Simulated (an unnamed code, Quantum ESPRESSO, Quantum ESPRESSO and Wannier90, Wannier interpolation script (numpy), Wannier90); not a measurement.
# Berry curvature and Hall response of NiPt

Wanted: a Wannier model of NiPt with spin–orbit coupling, checked against the run, and its Hall response.

Program: Quantum ESPRESSO and Wannier90. Level of theory: PBE, plane waves, spinors with spin–orbit coupling; Wannier interpolation. Results are calculated unless marked as measured.

Report form: the programs' logs are mostly left out.

### 1. The starting structure

The structure is tetragonal, space group P4/mmm (No. 123). The conventional cell has a = 2.710 Å, b = 2.710 Å, c = 3.578 Å, α = 90.00°, β = 90.00°, γ = 90.00°. Nearest to Ni lie 8 Pt at 2.62 Å and 4 Ni at 2.71 Å. Nearest to Pt lie 8 Ni at 2.62 Å and 4 Pt at 2.71 Å. Farther neighbours are not listed.

The cell is taken from the Materials Project. The cell comes from a database of computed structures and need not be a phase that has been made.

### 2. Self-consistent run

Anomalous and spin Hall currents need spin–orbit coupling here, so the states are spinors from the start. The run fixes the density and the energy scale for the windows of the Wannier step. With the coupling on, the direction of the moments lowers the symmetry and decides which components may be finite.

Starting order: parallel moments, majority spin along (0.00, 0.00, 1.00).

scf.in

```
&control
  calculation = 'scf', prefix = 'w', outdir = './tmp', pseudo_dir = './pseudo'
/
&system
  ibrav = 0, nat = 2, ntyp = 2
  ecutwfc = 83
  occupations = 'smearing', smearing = 'fd', degauss = 0.003675
  nbnd = 55
  noncolin = .true., lspinorb = .true.
  starting_magnetization(1) = 0.083, angle1(1) = 0.0000, angle2(1) = 0.0000
/
&electrons
  conv_thr = 1e-09, mixing_beta = 0.4, mixing_mode = 'plain', electron_maxstep = 100
/
CELL_PARAMETERS angstrom
 2.70993979 0.00000000 0.00000000
 0.00000000 2.70993979 0.00000000
 0.00000000 0.00000000 3.57832000
ATOMIC_SPECIES
 Ni 1.0 Ni.upf
 Pt 1.0 Pt.upf
ATOMIC_POSITIONS crystal
 Ni 0.50000000 0.50000000 0.50000000
 Pt 0.00000000 0.00000000 0.00000000
K_POINTS automatic
 8 8 6 0 0 0
```

Command:

```sh
$ OMP_NUM_THREADS=1 mpirun -n 2 pw.x -nk 2 -in scf.in > scf.out
```

The job ended after 2.7 min (2 MPI ranks of Arm Neoverse V1, shared host; 5.4 min of CPU time).

Read from the output:

```
Fermi energy           : 21.20 eV
magnetization          : 0, 0, 1.04 μB
absolute magnetization : 1.12 μB
```

Spin moment in the sphere by atom:

| atom | x (μB) | y (μB) | z (μB) | size |
| --- | --- | --- | --- | --- |
| Ni1 | 0.000 | 0.000 | 0.740 | 0.740 |
| Pt2 | 0.000 | 0.000 | 0.333 | 0.333 |

The run ends ferromagnetic, in the typed pattern.

### 3. States along a path

A path that lies mostly off the mesh serves as the test of the interpolation.

bands.in

```
&control
  calculation = 'bands', prefix = 'w', outdir = './tmp', pseudo_dir = './pseudo', verbosity = 'low'
/
&system
  ibrav = 0, nat = 2, ntyp = 2
  ecutwfc = 83
  occupations = 'smearing', smearing = 'fd', degauss = 0.003675
  nbnd = 55
  noncolin = .true., lspinorb = .true.
  starting_magnetization(1) = 0.083, angle1(1) = 0.0000, angle2(1) = 0.0000
/
&electrons
  conv_thr = 1e-09, mixing_beta = 0.4, mixing_mode = 'plain', electron_maxstep = 100, diago_full_acc = .true.
/
CELL_PARAMETERS angstrom
 2.70993979 0.00000000 0.00000000
 0.00000000 2.70993979 0.00000000
 0.00000000 0.00000000 3.57832000
ATOMIC_SPECIES
 Ni 1.0 Ni.upf
 Pt 1.0 Pt.upf
ATOMIC_POSITIONS crystal
 Ni 0.50000000 0.50000000 0.50000000
 Pt 0.00000000 0.00000000 0.00000000
K_POINTS crystal_b
6
 0.00000000 0.00000000 0.00000000 10
 0.00000000 0.50000000 0.00000000 10
 0.50000000 0.50000000 0.00000000 10
 0.00000000 0.00000000 0.00000000 10
 0.00000000 0.00000000 0.50000000 10
 0.00000000 0.50000000 0.50000000 10
```

Command:

```sh
$ OMP_NUM_THREADS=1 mpirun -n 2 pw.x -nk 2 -in bands.in > bands.out
```

Run time: 77 s. Hardware: 2 MPI ranks.

### 4. Non-self-consistent run

This interface needs every point of a uniform mesh, without symmetry, and many empty states for the outer window.

nscf.in

```
&control
  calculation = 'nscf', prefix = 'w', outdir = './tmp', pseudo_dir = './pseudo', verbosity = 'low'
/
&system
  ibrav = 0, nat = 2, ntyp = 2
  ecutwfc = 83
  occupations = 'smearing', smearing = 'fd', degauss = 0.003675
  nbnd = 90
  noncolin = .true., lspinorb = .true.
  starting_magnetization(1) = 0.083, angle1(1) = 0.0000, angle2(1) = 0.0000
  nosym = .true., noinv = .true.
/
&electrons
  conv_thr = 1e-09, mixing_beta = 0.4, mixing_mode = 'plain', electron_maxstep = 100, diago_full_acc = .true.
/
CELL_PARAMETERS angstrom
 2.70993979 0.00000000 0.00000000
 0.00000000 2.70993979 0.00000000
 0.00000000 0.00000000 3.57832000
ATOMIC_SPECIES
 Ni 1.0 Ni.upf
 Pt 1.0 Pt.upf
ATOMIC_POSITIONS crystal
 Ni 0.50000000 0.50000000 0.50000000
 Pt 0.00000000 0.00000000 0.00000000
K_POINTS crystal
100
 0.0000000000 0.0000000000 0.0000000000 0.01000000
 0.0000000000 0.0000000000 0.2500000000 0.01000000
 0.0000000000 0.0000000000 0.5000000000 0.01000000
 ... (the rest of the uniform mesh)
```

Command:

```sh
$ OMP_NUM_THREADS=1 mpirun -n 2 pw.x -nk 2 -in nscf.in > nscf.out
```

The job ended after 4.9 min (2 MPI ranks; 9.8 min of CPU time).

### 5. The interface to Wannier90

Overlaps between neighbouring points give spreads and the position operator; the spin matrices serve the spin current.

pw2wan.in

```
&inputpp
  outdir = './tmp', prefix = 'w', seedname = 'w'
  write_mmn = .true., write_amn = .true., write_spn = .true., spn_formatted = .true.
/
```

Command:

```sh
$ OMP_NUM_THREADS=1 mpirun -n 2 pw2wannier90.x -in pw2wan.in > pw2wannier90.out
```

It took 61 s on 2 MPI ranks; 2 min of CPU time.

### 6. Wannier90

The subspace is chosen for smoothness across the zone with the frozen states kept; with no localisation steps the functions are the projections of the trial orbitals on that subspace.

w.win

```
num_wann = 36
num_bands = 74
exclude_bands = 1-16
dis_win_max = 68.41
dis_froz_max = 24.2
dis_num_iter = 40
dis_conv_tol = 1e-7
dis_mix_ratio = 0.8
num_iter = 0
conv_tol = 1e-6
conv_window = 4
num_print_cycles = 50
guiding_centres = true
spinors = true
spn_formatted = true
write_u_matrices = true
begin projections
f=0.500000,0.500000,0.500000:s;p;d
f=0.000000,0.000000,0.000000:s;p;d
end projections
begin unit_cell_cart
ang
 2.70993979 0.00000000 0.00000000
 0.00000000 2.70993979 0.00000000
 0.00000000 0.00000000 3.57832000
end unit_cell_cart
begin atoms_frac
Ni 0.50000000 0.50000000 0.50000000
Pt 0.00000000 0.00000000 0.00000000
end atoms_frac
mp_grid = 5 5 4
begin kpoints
 0.0000000000 0.0000000000 0.0000000000
 0.0000000000 0.0000000000 0.2500000000
 0.0000000000 0.0000000000 0.5000000000
 ... (the rest of the uniform mesh)
end kpoints
```

Command:

```sh
$ OMP_NUM_THREADS=1 mpirun -n 2 wannier90.x w > wannier90.out
```

Wannier90's subspace iteration was stopped at its cap, which is common practice; the check of the interpolation is the first test of the model.

Numbers from this step:

```yaml
gauge_invariant_spread: 22.51 Å²
diagonal_spread: 2.96e-4 Å²
off_diagonal_spread: 17.93 Å²
total_spread: 40.45 Å²
```

### 7. Check of the interpolation

Before any sum the model is held against the path.

w.win

```
(the same file with)
geninterp = true
```

Command:

```sh
$ OMP_NUM_THREADS=1 postw90.x w > geninterp.out
```

Wannier model against the run's bands. The electronic bands at the labelled points (eV, zero at the Fermi level; # counts the bands kept):

| point | #17 | #18 | #19 | #20 | #21 | #22 | #23 | #24 |
| --- | --- | --- | --- | --- | --- | --- | --- | --- |
| Γ | -0.29 | -0.26 | -0.13 | 0.41 | 0.45 | 0.82 | 2.86 | 2.86 |
| halfway | -1.20 | -0.98 | -0.71 | -0.53 | -0.36 | 0.17 | 6.68 | 6.87 |
| X | -1.39 | -1.13 | -1.10 | -0.78 | 0.31 | 0.93 | 2.44 | 2.85 |
| halfway | -0.49 | -0.35 | -0.12 | 0.16 | 1.06 | 1.43 | 2.57 | 2.77 |
| M | 0.48 | 0.66 | 1.04 | 1.15 | 1.19 | 1.19 | 2.16 | 2.17 |
| halfway | -0.95 | -0.94 | -0.81 | -0.38 | -0.11 | 0.61 | 7.82 | 7.93 |
| Γ | -0.29 | -0.26 | -0.13 | 0.41 | 0.45 | 0.82 | 2.86 | 2.86 |
| halfway | -0.81 | -0.64 | -0.51 | -0.41 | 0.13 | 0.17 | 0.24 | 0.25 |
| Z | -1.63 | -1.31 | -1.19 | -1.01 | -0.90 | -0.56 | -0.47 | -0.37 |
| halfway | -0.76 | -0.62 | -0.58 | -0.40 | -0.03 | 0.04 | 0.17 | 0.17 |
| R | -0.17 | -0.14 | -0.07 | -0.02 | -0.01 | 0.13 | 0.53 | 0.55 |

The same for DFT:

| point | #17 | #18 | #19 | #20 | #21 | #22 | #23 | #24 |
| --- | --- | --- | --- | --- | --- | --- | --- | --- |
| Γ | -0.29 | -0.26 | -0.13 | 0.41 | 0.45 | 0.82 | 2.86 | 2.86 |
| X | -1.39 | -1.13 | -1.10 | -0.78 | 0.23 | 0.80 | 2.29 | 2.49 |
| M | 0.48 | 0.67 | 1.00 | 1.01 | 1.02 | 1.10 | 1.91 | 1.92 |
| Γ | -0.29 | -0.26 | -0.13 | 0.41 | 0.45 | 0.82 | 2.86 | 2.86 |
| Z | -1.63 | -1.31 | -1.19 | -1.01 | -0.90 | -0.56 | -0.47 | -0.37 |
| R | -0.17 | -0.14 | -0.07 | -0.05 | -0.04 | 0.12 | 0.53 | 0.55 |

Read from the output:

| Item | Value |
| --- | --- |
| miss along the path near the Fermi energy, r.m.s. | 0.0284 eV |
| miss along the path near the Fermi energy, largest | 0.1867 eV |

### 8. Hall conductivity by postw90

postw90 sums the same curvature point by point at zero temperature, here on a coarse mesh as a check of size and sign.

w.win

```
(the same file with)
berry = true
berry_task = ahc
berry_kmesh = 15 15 12
berry_curv_adpt_kmesh = 5
berry_curv_adpt_kmesh_thresh = 50
fermi_energy_min = 20.1995
fermi_energy_max = 22.1995
fermi_energy_step = 0.1
```

Command:

```sh
$ OMP_NUM_THREADS=1 mpirun -n 2 postw90.x w > ahc.out
```

T = 0 K, mesh [15, 15, 12]. Table of anomalous Hall conductivity, xy by shift of the Fermi energy, zero at the Fermi energy typed for the model:

| shift of the Fermi energy (eV) | anomalous Hall conductivity, xy (S/cm) |
| --- | --- |
| -1.000 | -312 |
| -0.900 | -406 |
| -0.800 | -1532 |
| -0.700 | -1930 |
| -0.600 | -2244 |
| -0.500 | -1377 |
| -0.400 | -1844 |
| -0.300 | -1016 |
| -0.200 | -611 |
| -0.100 | 825 |
| 0.000 | 854 |
| 0.100 | 1378 |
| 0.200 | 1476 |
| 0.300 | 1540 |
| 0.400 | 1034 |
| 0.500 | 157 |
| 0.600 | 518 |
| 0.700 | 463 |
| 0.800 | 227 |
| 0.900 | 201 |
| 1.000 | 188 |

The scan is centred on the Fermi energy typed for the model. At zero temperature and on this coarse mesh it is a rough check: at zero shift it gives (0, 0, 854) S/cm, and the dense sum at 300 K, made further on, gives (0, 0, 1213).

### 9. Sums over the zone

The Berry curvature peaks sharply where spin–orbit coupling splits states near the Fermi energy, so the sum is repeated on finer meshes, and a temperature smooths the occupation step.

A script takes Wannier90's subspace and gauge as they are, with no iterations of its own, and reads the exact spin matrices. Pairs of states closer than 0.02 eV are damped in the spin and orbital sums (the key broadening serves the optics alone). Meshes are rounded to multiples of the Wannier mesh, and the results are averaged over the point group, which imposes its zeros and equalities. The key l_leaves_out drops the listed p shells from the orbital operator. Vectors are given as (σ_yz, σ_zx, σ_xy). The axis is that of the majority spin, which the programs print as a positive magnetization (up less down electrons); the magnetic moment of electrons points against their spin, so papers that count along it give the other sign.

berry.in

```
seed = w
model = wannier90
reduce_mesh = true
fermi_energy = 21.19954
temperature = 300
threads = 2
electrons = 20
moments = 0.000 -0.000 0.740  -0.000 0.000 0.333
meshes = 20 20 16  45 45 36  65 65 52
outer_window = 11.27 68.41
frozen_window = 11.27 24.2
l_leaves_out = 2 5  # p shells of the metals
broadening = 0.1
plane = -0.5 -0.0 -0.5  1 0 0  0 0 1
plane_points = 61
node_window = 0.2
node_mesh = 14
```

Command:

```sh
$ python berry.py berry.in
```

Wall time 78 s (2 threads); peak memory 0.45 GiB; 2.2 min of CPU time.

The model follows the run's bands within 1.5 eV of the Fermi energy to 28 meV r.m.s. and 187 meV at worst, inside the 50 and 400 meV that were set as limits.

On the meshes from coarse to fine the Hall conductivity along the spin axis at 300 K reads 1177, 1209 and 1213 S/cm. The last step changes it by under 1 %, so at the Fermi energy the sum has settled for this model.

On the meshes from coarse to fine the spin Hall component z:xy at 300 K reads 1732, 1694 and 1681 (hbar/e) S/cm. The last step changes it by under 1 %, so at the Fermi energy the sum has settled for this model.

T = 300 K, mesh [65, 65, 52]. Anomalous Hall conductivity, xy against shift of the Fermi energy, zero at the neutral filling:

| shift of the Fermi energy (eV) | anomalous Hall conductivity, xy (S/cm) |
| --- | --- |
| -1.50 | 262 |
| -1.35 | -340 |
| -1.20 | 43.9 |
| -1.05 | -221 |
| -0.95 | -1120 |
| -0.80 | -2642 |
| -0.65 | -3271 |
| -0.50 | -2264 |
| -0.35 | -1483 |
| -0.20 | -118 |
| -0.05 | 1103 |
| 0.00 | 1213 |
| 0.05 | 1250 |
| 0.20 | 1729 |
| 0.35 | 1525 |
| 0.50 | 984 |
| 0.65 | 509 |
| 0.80 | 294 |
| 0.95 | 198 |
| 1.05 | 175 |
| 1.20 | 148 |
| 1.35 | 137 |
| 1.50 | 148 |

T = 300 K, mesh [65, 65, 52]. The spin Hall conductivity, z:xy by shift of the Fermi energy, zero at the neutral filling:

shift of the Fermi energy (eV), spin Hall conductivity, z:xy ((hbar/e) S/cm) and a bar from the least value:
```
    -1.50       -260 
    -1.35        -57 ####
    -1.20        -77 ###
    -1.05       -292 
    -0.95        133 ######
    -0.80        958 ###################
    -0.65       1371 #########################
    -0.50       1454 ##########################
    -0.35       1688 ##############################
    -0.20       1484 ###########################
    -0.05       1597 ############################
     0.00       1681 ##############################
     0.05       1703 ##############################
     0.20       1545 ############################
     0.35       1214 #######################
     0.50        929 ##################
     0.65        764 ################
     0.80        599 #############
     0.95        488 ############
     1.05        451 ###########
     1.20        402 ##########
     1.35        336 #########
     1.50        245 ########
```

The orbital current is built from atom-centred L of d and f shells and p of p-block atoms; its size, and at times its sign, hang on that choice and on the model.

T = 300 K, mesh [65, 65, 52]. Table of orbital Hall conductivity, z:xy by shift of the Fermi energy, zero at the neutral filling:

| shift of the Fermi energy (eV) | orbital Hall conductivity, z:xy ((hbar/e) S/cm) |
| --- | --- |
| -1.50 | 4351 |
| -1.40 | 4352 |
| -1.35 | 4414 |
| -1.25 | 4526 |
| -1.20 | 4527 |
| -1.10 | 4417 |
| -1.00 | 4481 |
| -0.95 | 4570 |
| -0.85 | 4260 |
| -0.75 | 3794 |
| -0.70 | 3629 |
| -0.60 | 3521 |
| -0.55 | 3592 |
| -0.45 | 3630 |
| -0.35 | 3197 |
| -0.30 | 2864 |
| -0.20 | 2315 |
| -0.10 | 2059 |
| -0.05 | 2040 |
| 0.00 | 2036 |
| 0.05 | 2001 |
| 0.10 | 1953 |
| 0.20 | 1790 |
| 0.30 | 1514 |
| 0.35 | 1313 |
| 0.45 | 904 |
| 0.55 | 695 |
| 0.60 | 647 |
| 0.70 | 672 |
| 0.75 | 686 |
| 0.85 | 725 |
| 0.95 | 772 |
| 1.00 | 779 |
| 1.10 | 820 |
| 1.20 | 851 |
| 1.25 | 856 |
| 1.35 | 890 |
| 1.40 | 904 |
| 1.50 | 904 |

Sign(Ω) log10(1 + |Ω|/Å²), Ω along z of the filled states over k along [1.0, 0.0, 0.0] and k along [0.0, 0.0, 1.0].

Ten even steps from '0' (-1.84) to '9' (1.84), each cell a mean:
```
645546682244444444442286645546
945677776423444444324677776549
863666666642244442246666666368
861565555654314413456555565168
842455555555330033555555554248
784455555544210012445555554487
685445555443210012344555544586
563215554443211112344455512365
554324544433233332334445423455
555444444434264462434444444555
555444444333566665333444444555
555444444333566665333444444555
555444444434264462434444444555
554324544433233332334445423455
563215554443211112344455512365
685445555443210012344555544586
784455555544210012445555554487
842455555555330033555555554248
861565555654314413456555565168
863666666642244442246666666368
945677776423444444324677776549
645546682244444444442286645546
```
Columns: k along [1.0, 0.0, 0.0] from -0.5 to 0.5; rows upwards: k along [0.0, 0.0, 1.0] from -0.5 to 0.5.

(Part 1 of 2 ends here.)

[Logs and program files are shortened in this print: banners, set-up blocks, solver, clock and traceback lines can be left out without a mark of their own.]

[Logs are printed without paths, hosts, clocks, repeated set-up lines and the standing remarks that a program may print on its own settings, such as how far it seeks lower states.]

[Hosts, paths, dates, database ids (printed as entryN), source tags and the programs' standing remarks are cut or masked in the printed files.]

[Where a cell is said to come from a database of computed structures, the database is the Materials Project.]

[Lattice constants of own cells that a recipe calls measured were typed without a cited source.]

[This study's Quantum ESPRESSO runs used version 7.5.]
